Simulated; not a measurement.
# Charge state +1 of H_i (antibonding, by C) in C (Fd-3m)

Wanted: the geometry of H_i (antibonding, by C) at charge +1 in C (Fd-3m), and the states that it brings. We take a cell of 128 host atoms with 1 H put in.

Program: an electronic-structure code. Level of theory: plane-wave PAW DFT, PBEsol; relaxation and single points of a defect supercell at fixed charge in a uniform background. Results are calculated unless marked as measured.

### Step 1. The structure

The cell holds 129 atoms: 128 C and 1 H. Cell: a = 9.901 Å, b = 9.901 Å, c = 9.901 Å, α = 60.0°, β = 60.0°, γ = 60.0°. It derives from C (space group Fd-3m). Nearest the centre at fractional (0.634, 0.455, 0.455): H129 at 0.00 Å, C85 at 1.08 Å, C84 at 1.54 Å, C78 at 1.54 Å, C86 at 1.54 Å, C109 at 1.71 Å, C115 at 1.71 Å, C117 at 1.71 Å. The cell carries charge +1.

Known beforehand: the electronic dielectric constant, 5.87, and the static one, 5.87, from a response run on this crystal (DFPT, PBEsol) at that run's own cell.

The relaxed host is scaled by −1.5 % along all axes; the dielectric constants are those of the unstrained host.

The cell's shortest repeat is 9.9 Å.

### Step 2. Relaxing the atoms, PBEsol

Random displacements of about 0.05 Å break the site symmetry at the start, so that the relaxation can reach a distorted minimum if there is one. Forces are taken at one point at (¼, ¼, ¼). The cell holds 1 electron fewer than the neutral one, with a uniform background that keeps it neutral on the whole.

qp1.relax/input.yaml reads:

```yaml
crystal:
  lattice:
    - [0.0, 1.75022772, 1.75022772]
    - [1.75022772, 0.0, 1.75022772]
    - [1.75022772, 1.75022772, 0.0]
  atoms:
    - { symbol: C, position: [0.0, 0.0, 0.0] }
    - { symbol: C, position: [0.25, 0.25, 0.25] }
  supercell: [4, 4, 4]
  defects:
    - { interstitial: { symbol: H, position: [0.633796, 0.455401, 0.455401] } }
total_charge: 1
basis:
  ecutwfc: 420
  xc_grid: 2
hamiltonian:
  xc: pbesol
  pseudopotentials: { kind: paw, paw: { folder: soft_1 }, xc_functional: pbe }
kpoints:
  mp_grid: { grid: [1, 1, 1], shift: [0.25, 0.25, 0.25] }
scf:
  occupations: { method: fixed }
  max_iter: 80
output:
  forces: true
  charged_corrections: { epsilon: 5.87, static_epsilon: 5.87 }
relax:
  f_tol: 0.02
  max_steps: 80
  random_displacement: { amplitude: 0.05, seed: 5263 }
checkpoint:
  write: "../qp1.relax.run"
  compress: false
  write_wavefunctions: true
  write_every: 100000
```

Launch:

```console
$ dft run input.yaml --threads 4 --pin off --max-ram 7536MiB --backend cpu --events-out ev --progress --plain --runs-dir out
```

Numbers of over 12 decimals in the logs are rounded to 6 here.

Log:

```text
[... repeated set-up lines and file paths are left out, and long positions are rounded to six places ...]
Engine: dft, aarch64-unknown-linux-gnu
Pseudopotentials: kind: paw
Pseudopotential: C, paw, valence charge 4, recommended cutoff 420 eV (normal), soft_1/C.paw
Pseudopotential: H, paw, valence charge 1, recommended cutoff 420 eV (normal), soft_1/H.paw
Functional definition: PBEsol
  exchange = pbesol_x
  correlation = pbesol_c
Crystal: 129 atoms, lattice volume = 686.268 Å³
Basis set: ecut = 420 eV, 13443 PW (Γ), exchange–correlation on 144×144×144 points (8 copies of the dense FFT grid, shifted against one another)
Bands: 385, of which v1, the nominal top of the filled ones, is band 256 counted from 1 (255 counted from 0)
Symmetry: 1 space group operations
k-points: 1
Non-local potential: C, projectors of the file, l = 0: 2, l = 1: 2, l = 2: 1
Non-local potential: H, projectors of the file, l = 0: 2, l = 1: 1
PAW form: soft (Blöchl's): semilocal exchange-correlation on the pseudo side does not see the compensation charge
PAW frozen core: C, regenerated for the run's functional, and the local potential with it (the file was generated under x = pbe(κ = 0.804, μ = 0.219515), c = pbe(β = 0.066725))
PAW one-centre angular grid: C, 110 points (default); XC on 64 Gauss nodes
PAW one-centre angular grid: H, 110 points (default); XC on 64 Gauss nodes
Initial density: superposition of atomic densities (chi_scale 0.1, normalization cell, long waves kept (reshape's long-wave potential 0.04 eV rms))
Initial wavefunctions: pseudopotential atomic-orbital guess
Functional: x = pbesol(κ = 0.804, μ = 0.123457), c = pbesol(β = 0.046)
SCF iter   1: F=—  HF=-31628.377739 eV  |F-HF|=—  |Δ(HF+E_count)|=         —  Δρ=1.53e-1  dr2=1.12e2  ethr=3.10e-3  ⟨swp⟩=4.0  Hψ=1304  notcnv=0  defer=124
preconditioner: auto → Resta (q_TF=auto, 2.598 Å⁻¹)  ε∞=4.2  [insulator: Δε(μ)=3.712 eV  Ē_g=17.813 eV  n_scr=180 (ndim 8)  ℏωp=32.1 eV  f_vac=0.000  ε∞_Penn≈4.2]
SCF iter   2: F=—  HF=-31597.074650 eV  |F-HF|=—  |Δ(HF+E_count)|=    3.13e1  Δρ=8.24e-2  dr2=3.35e1  ethr=3.10e-3  ⟨swp⟩=3.0  Hψ=656  notcnv=0  defer=123
SCF iter   3: F=—  HF=-31583.802672 eV  |F-HF|=—  |Δ(HF+E_count)|=    1.33e1  Δρ=6.79e-3  dr2=1.39e-1  ethr=3.10e-3  ⟨swp⟩=3.0  Hψ=525  notcnv=0  defer=127
SCF iter   4: F=—  HF=-31583.910846 eV  |F-HF|=—  |Δ(HF+E_count)|=   1.08e-1  Δρ=1.87e-3  dr2=1.68e-2  ethr=2.71e-5  ⟨swp⟩=3.0  Hψ=652  notcnv=0  defer=127
SCF iter   5: F=—  HF=-31583.913269 eV  |F-HF|=—  |Δ(HF+E_count)|=   2.42e-3  Δρ=2.70e-4  dr2=2.95e-4  ethr=3.28e-6  ⟨swp⟩=2.0  Hψ=520  notcnv=0  defer=127
SCF iter   6: F=—  HF=-31583.912960 eV  |F-HF|=—  |Δ(HF+E_count)|=   3.09e-4  Δρ=6.48e-5  dr2=1.71e-5  ethr=5.77e-8  ⟨swp⟩=2.0  Hψ=518  notcnv=0  defer=126
SCF iter   7: F=-31583.912965 eV  HF=-31583.912965 eV  |F-HF|=5.23e-7  |Δ(HF+E_count)|=   5.05e-6  Δρ=1.63e-5  dr2=1.25e-6  ethr=1.95e-9  ⟨swp⟩=4.0  Hψ=953  notcnv=0
SCF 1 converged in 7 iterations: F = -31583.912965 eV  dr2 = 1.25e-6
  greatest PAW one-centre occupation: 0.667 electrons in one spin orbital (limit 2), on the C atom at site 84 (counted from 0), in its partial waves of l = 0
relax step   1: F+E_penalty+E_count = -31583.91296453 eV  Δ(F+E_penalty+E_count) = +0.000e0 eV  max|allowed force component| = 4.684e0 eV/Å  Δτ_max = 0.0000 Å  (7 SCF iters, dr2 threshold 1.00e-5 eV, accepted)
[... the SCF cycles and remarks between the steps are left out from here to the last step ...]
relax step   2: F+E_penalty+E_count = -31591.12498972 eV  Δ(F+E_penalty+E_count) = -7.212e0 eV  max|allowed force component| = 2.048e0 eV/Å  Δτ_max = 0.0580 Å  (5 SCF iters, dr2 threshold 1.00e-4 eV, accepted)
relax step   3: F+E_penalty+E_count = -31592.78113879 eV  Δ(F+E_penalty+E_count) = -1.656e0 eV  max|allowed force component| = 9.854e-1 eV/Å  Δτ_max = 0.2000 Å  (5 SCF iters, dr2 threshold 1.00e-4 eV, accepted)
relax step   4: F+E_penalty+E_count = -31592.91292335 eV  Δ(F+E_penalty+E_count) = -1.318e-1 eV  max|allowed force component| = 8.589e-1 eV/Å  Δτ_max = 0.1279 Å  (4 SCF iters, dr2 threshold 1.00e-4 eV, accepted)
relax step   5: F+E_penalty+E_count = -31593.10592536 eV  Δ(F+E_penalty+E_count) = -1.930e-1 eV  max|allowed force component| = 1.201e0 eV/Å  Δτ_max = 0.1953 Å  (4 SCF iters, dr2 threshold 1.00e-4 eV, accepted)
relax step   6: F+E_penalty+E_count = -31593.17638995 eV  Δ(F+E_penalty+E_count) = -7.046e-2 eV  max|allowed force component| = 2.320e-1 eV/Å  Δτ_max = 0.2000 Å  (4 SCF iters, dr2 threshold 1.00e-4 eV, accepted)
relax step   7: F+E_penalty+E_count = -31593.19784965 eV  Δ(F+E_penalty+E_count) = -2.146e-2 eV  max|allowed force component| = 2.135e-1 eV/Å  Δτ_max = 0.2000 Å  (5 SCF iters, dr2 threshold 3.36e-6 eV, accepted)
relax step   8: F+E_penalty+E_count = -31593.20299592 eV  Δ(F+E_penalty+E_count) = -5.146e-3 eV  max|allowed force component| = 1.461e-1 eV/Å  Δτ_max = 0.2000 Å  (5 SCF iters, dr2 threshold 2.85e-6 eV, accepted)
relax step   9: F+E_penalty+E_count = -31593.20538271 eV  Δ(F+E_penalty+E_count) = -2.387e-3 eV  max|allowed force component| = 4.907e-2 eV/Å  Δτ_max = 0.0973 Å  (4 SCF iters, dr2 threshold 9.99e-6 eV, accepted)
relax step  10: F+E_penalty+E_count = -31593.20568404 eV  Δ(F+E_penalty+E_count) = -3.013e-4 eV  max|allowed force component| = 1.198e-1 eV/Å  Δτ_max = 0.0259 Å  (5 SCF iters, accepted)
relax step  11: F+E_penalty+E_count = -31593.20633234 eV  Δ(F+E_penalty+E_count) = -6.483e-4 eV  max|allowed force component| = 2.394e-2 eV/Å  Δτ_max = 0.0199 Å  (4 SCF iters, dr2 threshold 1.62e-6 eV, accepted)
relax step  12: F+E_penalty+E_count = -31593.20633733 eV  Δ(F+E_penalty+E_count) = -4.987e-6 eV  max|allowed force component| = 3.591e-2 eV/Å  Δτ_max = 0.0095 Å  (4 SCF iters, accepted)
relax step  13: F+E_penalty+E_count = -31593.20609573 eV  Δ(F+E_penalty+E_count) = +2.416e-4 eV  max|allowed force component| = 8.161e-2 eV/Å  Δτ_max = 0.0231 Å  (5 SCF iters, rejected (line search))
SCF iter   1: F=—  HF=-31593.207367 eV  |F-HF|=—  |Δ(HF+E_count)|=         —  Δρ=5.64e-4  dr2=1.62e-3  ethr=3.62e-6  ⟨swp⟩=5.0  Hψ=728  notcnv=0  defer=127
SCF iter   2: F=—  HF=-31593.206970 eV  |F-HF|=—  |Δ(HF+E_count)|=   3.97e-4  Δρ=2.82e-4  dr2=2.93e-4  ethr=3.17e-7  ⟨swp⟩=2.0  Hψ=422  notcnv=0  defer=125
SCF iter   3: F=—  HF=-31593.206844 eV  |F-HF|=—  |Δ(HF+E_count)|=   1.26e-4  Δρ=4.34e-5  dr2=6.82e-6  ethr=5.72e-8  ⟨swp⟩=2.0  Hψ=518  notcnv=0  defer=123
SCF iter   4: F=—  HF=-31593.206399 eV  |F-HF|=—  |Δ(HF+E_count)|=   4.46e-4  Δρ=7.73e-6  dr2=2.47e-7  ethr=1.33e-9  ⟨swp⟩=2.0  Hψ=518  notcnv=0  defer=123
SCF iter   5: F=-31593.206399 eV  HF=-31593.206399 eV  |F-HF|=5.88e-9  |Δ(HF+E_count)|=   3.00e-8  Δρ=1.94e-6  dr2=1.84e-8  ethr=1.95e-11  ⟨swp⟩=4.0  Hψ=966  notcnv=0
SCF 14 converged in 5 iterations: F = -31593.206399 eV  dr2 = 1.84e-8
relax step  14: F+E_penalty+E_count = -31593.20639875 eV  Δ(F+E_penalty+E_count) = -6.142e-5 eV  max|allowed force component| = 1.608e-2 eV/Å  Δτ_max = 0.0046 Å  (5 SCF iters, accepted)
NSCF: frozen V_eff on 1 k-points
the band table was solved once a step of the walk had ended and its energy, with any forces and stress, was formed, with the checks that follow a solve (1777 applications of the Hamiltonian). They found nothing against the state; [...]
SCF converged after 5 iterations
Free energy (F): -31593.206399 eV
Harris-Foulkes:  -31593.206399 eV  (|F-HF|=5.88e-9)
Internal energy: -31593.206399 eV  (E = F + TS)
E sigma→0 (E₀):  -31593.206399 eV
Fermi energy:    14.195599 eV
--- Per-component energies (eV) ---
  E_band       = 2571.632692
  E_kinetic    = 11738.559180
  E_local      = -6746.337397  (includes V_loc(G=0)·N_el)
  E_nonlocal   = 2962.405721
  E_hartree    = 1617.360677
  E_xc         = -6127.062973
  E_vxc        = -7594.066997  (∫ρ·V_xc dr)
  E_paw        = -12318.314142  (= ΣΔE_a)
  E_vpaw       = -1023.650858  (= ΣTr[D̂ρ^β])
  E_aug_tail   = 0.001729  (compensation charges beyond the density's cutoff)
  E_ewald      = -22722.520056
  E_core_change = 2.700862  (= ΣΔE_core)
  E_smearing   = -0.000000  (= −TS)
  E_closure    = -0.000000  (closes the sum)
  E_deformation_potential = 22.864921  (in the stress; not in F)
  Σ components = -31593.206399   (vs F -31593.206399, Δ=0.00e0)
--- Forces (eV/Å), atoms counted from 1 ---
  atom   1  C      0.00017029     0.00034991    -0.00064572
  atom   2  C      0.00007946    -0.00014398    -0.00041198
  [... 75 atoms left out ...]
  atom  78  C      0.00174485     0.00372260     0.00193732
  [... 5 atoms left out ...]
  atom  84  C      0.01007181     0.01608380    -0.00827477
  atom  85  C     -0.00452832    -0.00304755     0.00347241
  atom  86  C     -0.00687568     0.00126335    -0.00297296
  [... 21 atoms left out ...]
  atom 108  C     -0.00035678    -0.00153705     0.00232884
  atom 109  C      0.00183695     0.00134011    -0.00028989
  atom 110  C      0.00059271    -0.00076078    -0.00059865
  [... 4 atoms left out ...]
  atom 115  C      0.00029844    -0.00170982     0.00156708
  [... 1 atom left out ...]
  atom 117  C      0.00104341     0.00092180    -0.00240159
  [... 11 atoms left out ...]
  atom 129  H     -0.00024228    -0.00818245     0.00202533
  max |Σ_I F_I| component: 1.18e-5 eV/Å
--- Charged-cell corrections in eV (Makov–Payne, q = +1.000 e, ε = 5.870) ---
  F (periodic)     = -31593.206399  (uncorrected; the corrections below are reported, never added to it)
  E_corr1          = +0.401629  (monopole, q²α_M/2εL)
  F Makov-Payne    = -31592.804769  (F + E_corr1; no measured alignment; for a localised charge, not one spread in a band: unchecked)
  no potential alignment in this run, which stands beside a crystal: run the host's input off dft write-host-input, and read the two finished runs by dft place-levels (neither reads a slab, a wire or a sheet, whose cell leaves a vacuum)
--- Band table (eV) ---
  k-point 0: bands = ["-8.0108", "-7.1449", "-6.6420", "-6.3432", [... 377 left out ...] "25.6480", "25.7101", "25.7353", "25.7523"]
--- Relaxed structure (14 steps of the walk, 13 accepted, 0 SCFs on fresh bases) ---
  F+E_penalty+E_count = -31593.20639875 eV   max|allowed force component| = 1.608e-2 eV/Å
  atoms:
    - { symbol: C, position: [-2.2851599604374888e-5, -0.000314, -0.000108] }
    - { symbol: C, position: [0.062530, 0.062233, 0.062416] }
    [... 75 atoms left out ...]
    - { symbol: C, position: [0.562478, 0.309658, 0.564009] }
    [... 5 atoms left out ...]
    - { symbol: C, position: [0.563454, 0.565572, 0.302240] }
    - { symbol: C, position: [0.494186, 0.494511, 0.508673] }
    - { symbol: C, position: [0.562286, 0.563402, 0.568462] }
    [... 21 atoms left out ...]
    - { symbol: C, position: [0.812822, 0.311861, 0.311859] }
    - { symbol: C, position: [0.750082, 0.250037, 0.499693] }
    - { symbol: C, position: [0.812822, 0.311851, 0.563050] }
    [... 4 atoms left out ...]
    - { symbol: C, position: [0.753807, 0.499167, 0.245402] }
    [... 1 atom left out ...]
    - { symbol: C, position: [0.751976, 0.499098, 0.501140] }
    [... 11 atoms left out ...]
    - { symbol: H, position: [0.607370, 0.543288, 0.414733] }
```

Wall time 3.2 min (4 threads of Arm Neoverse V1, shared host); peak memory 1.8 GiB; 12 min of CPU time.

The steps of the relaxation:

| step | energy less that of the first step (eV) | largest force component (eV/Å) |
| --- | --- | --- |
| 1 | 0.0000 | 4.6838 |
| 2 | -7.2120 | 2.0478 |
| 3 | -8.8682 | 0.9854 |
| 4 | -9.0000 | 0.8589 |
| 5 | -9.1930 | 1.2007 |
| 6 | -9.2634 | 0.2320 |
| 7 | -9.2849 | 0.2135 |
| 8 | -9.2900 | 0.1461 |
| 9 | -9.2924 | 0.0491 |
| 10 | -9.2927 | 0.1198 |
| 11 | -9.2934 | 0.0239 |
| 12 | -9.2934 | 0.0359 |
| 13 | -9.2931 | 0.0816 |
| 14 | -9.2934 | 0.0161 |

Relaxation step 13 was tried and not accepted.

The atoms that moved most (Å, from the sites as typed, ahead of the random displacement, the mean shift of all atoms taken out):

| atom | dx | dy | dz | length |
| --- | --- | --- | --- | --- |
| H129 | 0.330 | -0.466 | 0.429 | 0.714 |
| C85 | 0.022 | 0.024 | -0.080 | 0.087 |
| C84 | -0.051 | -0.061 | 0.027 | 0.084 |
| C86 | 0.048 | 0.044 | 0.004 | 0.065 |
| C115 | -0.038 | -0.002 | 0.020 | 0.043 |
| C87 | 0.013 | 0.022 | -0.018 | 0.031 |
| C83 | -0.019 | -0.007 | -0.022 | 0.030 |
| C78 | -0.010 | 0.014 | -0.021 | 0.027 |

The largest force component ends at 0.0161 eV/Å, within the tolerance of 0.02 eV/Å. The energy fell by 9.29 eV, counted from the randomly displaced start.

Neighbours of H129 at the end:

| atom | distance (Å) |
| --- | --- |
| C85 | 1.185 |
| C84 | 1.273 |
| C86 | 1.446 |
| C115 | 1.665 |
| C117 | 1.788 |
| C116 | 1.838 |
| C91 | 2.070 |
| C78 | 2.164 |
| C93 | 2.174 |
| C92 | 2.209 |

(Part 1 of 2 ends here.)

[Logs are printed without paths, hosts, clocks, repeated set-up lines and the standing remarks that a program may print on its own settings, such as how far it seeks lower states.]

[Hosts, paths, dates, database ids (printed as entryN), source tags and the programs' standing remarks are cut or masked in the printed files.]

[A defect's name tells the site on which it was built; relaxed atoms can leave that site.]

[For some hosts the program warned that the k-mesh of the response run may be too coarse for force constants and the static dielectric constant; such warnings are not shown here.]
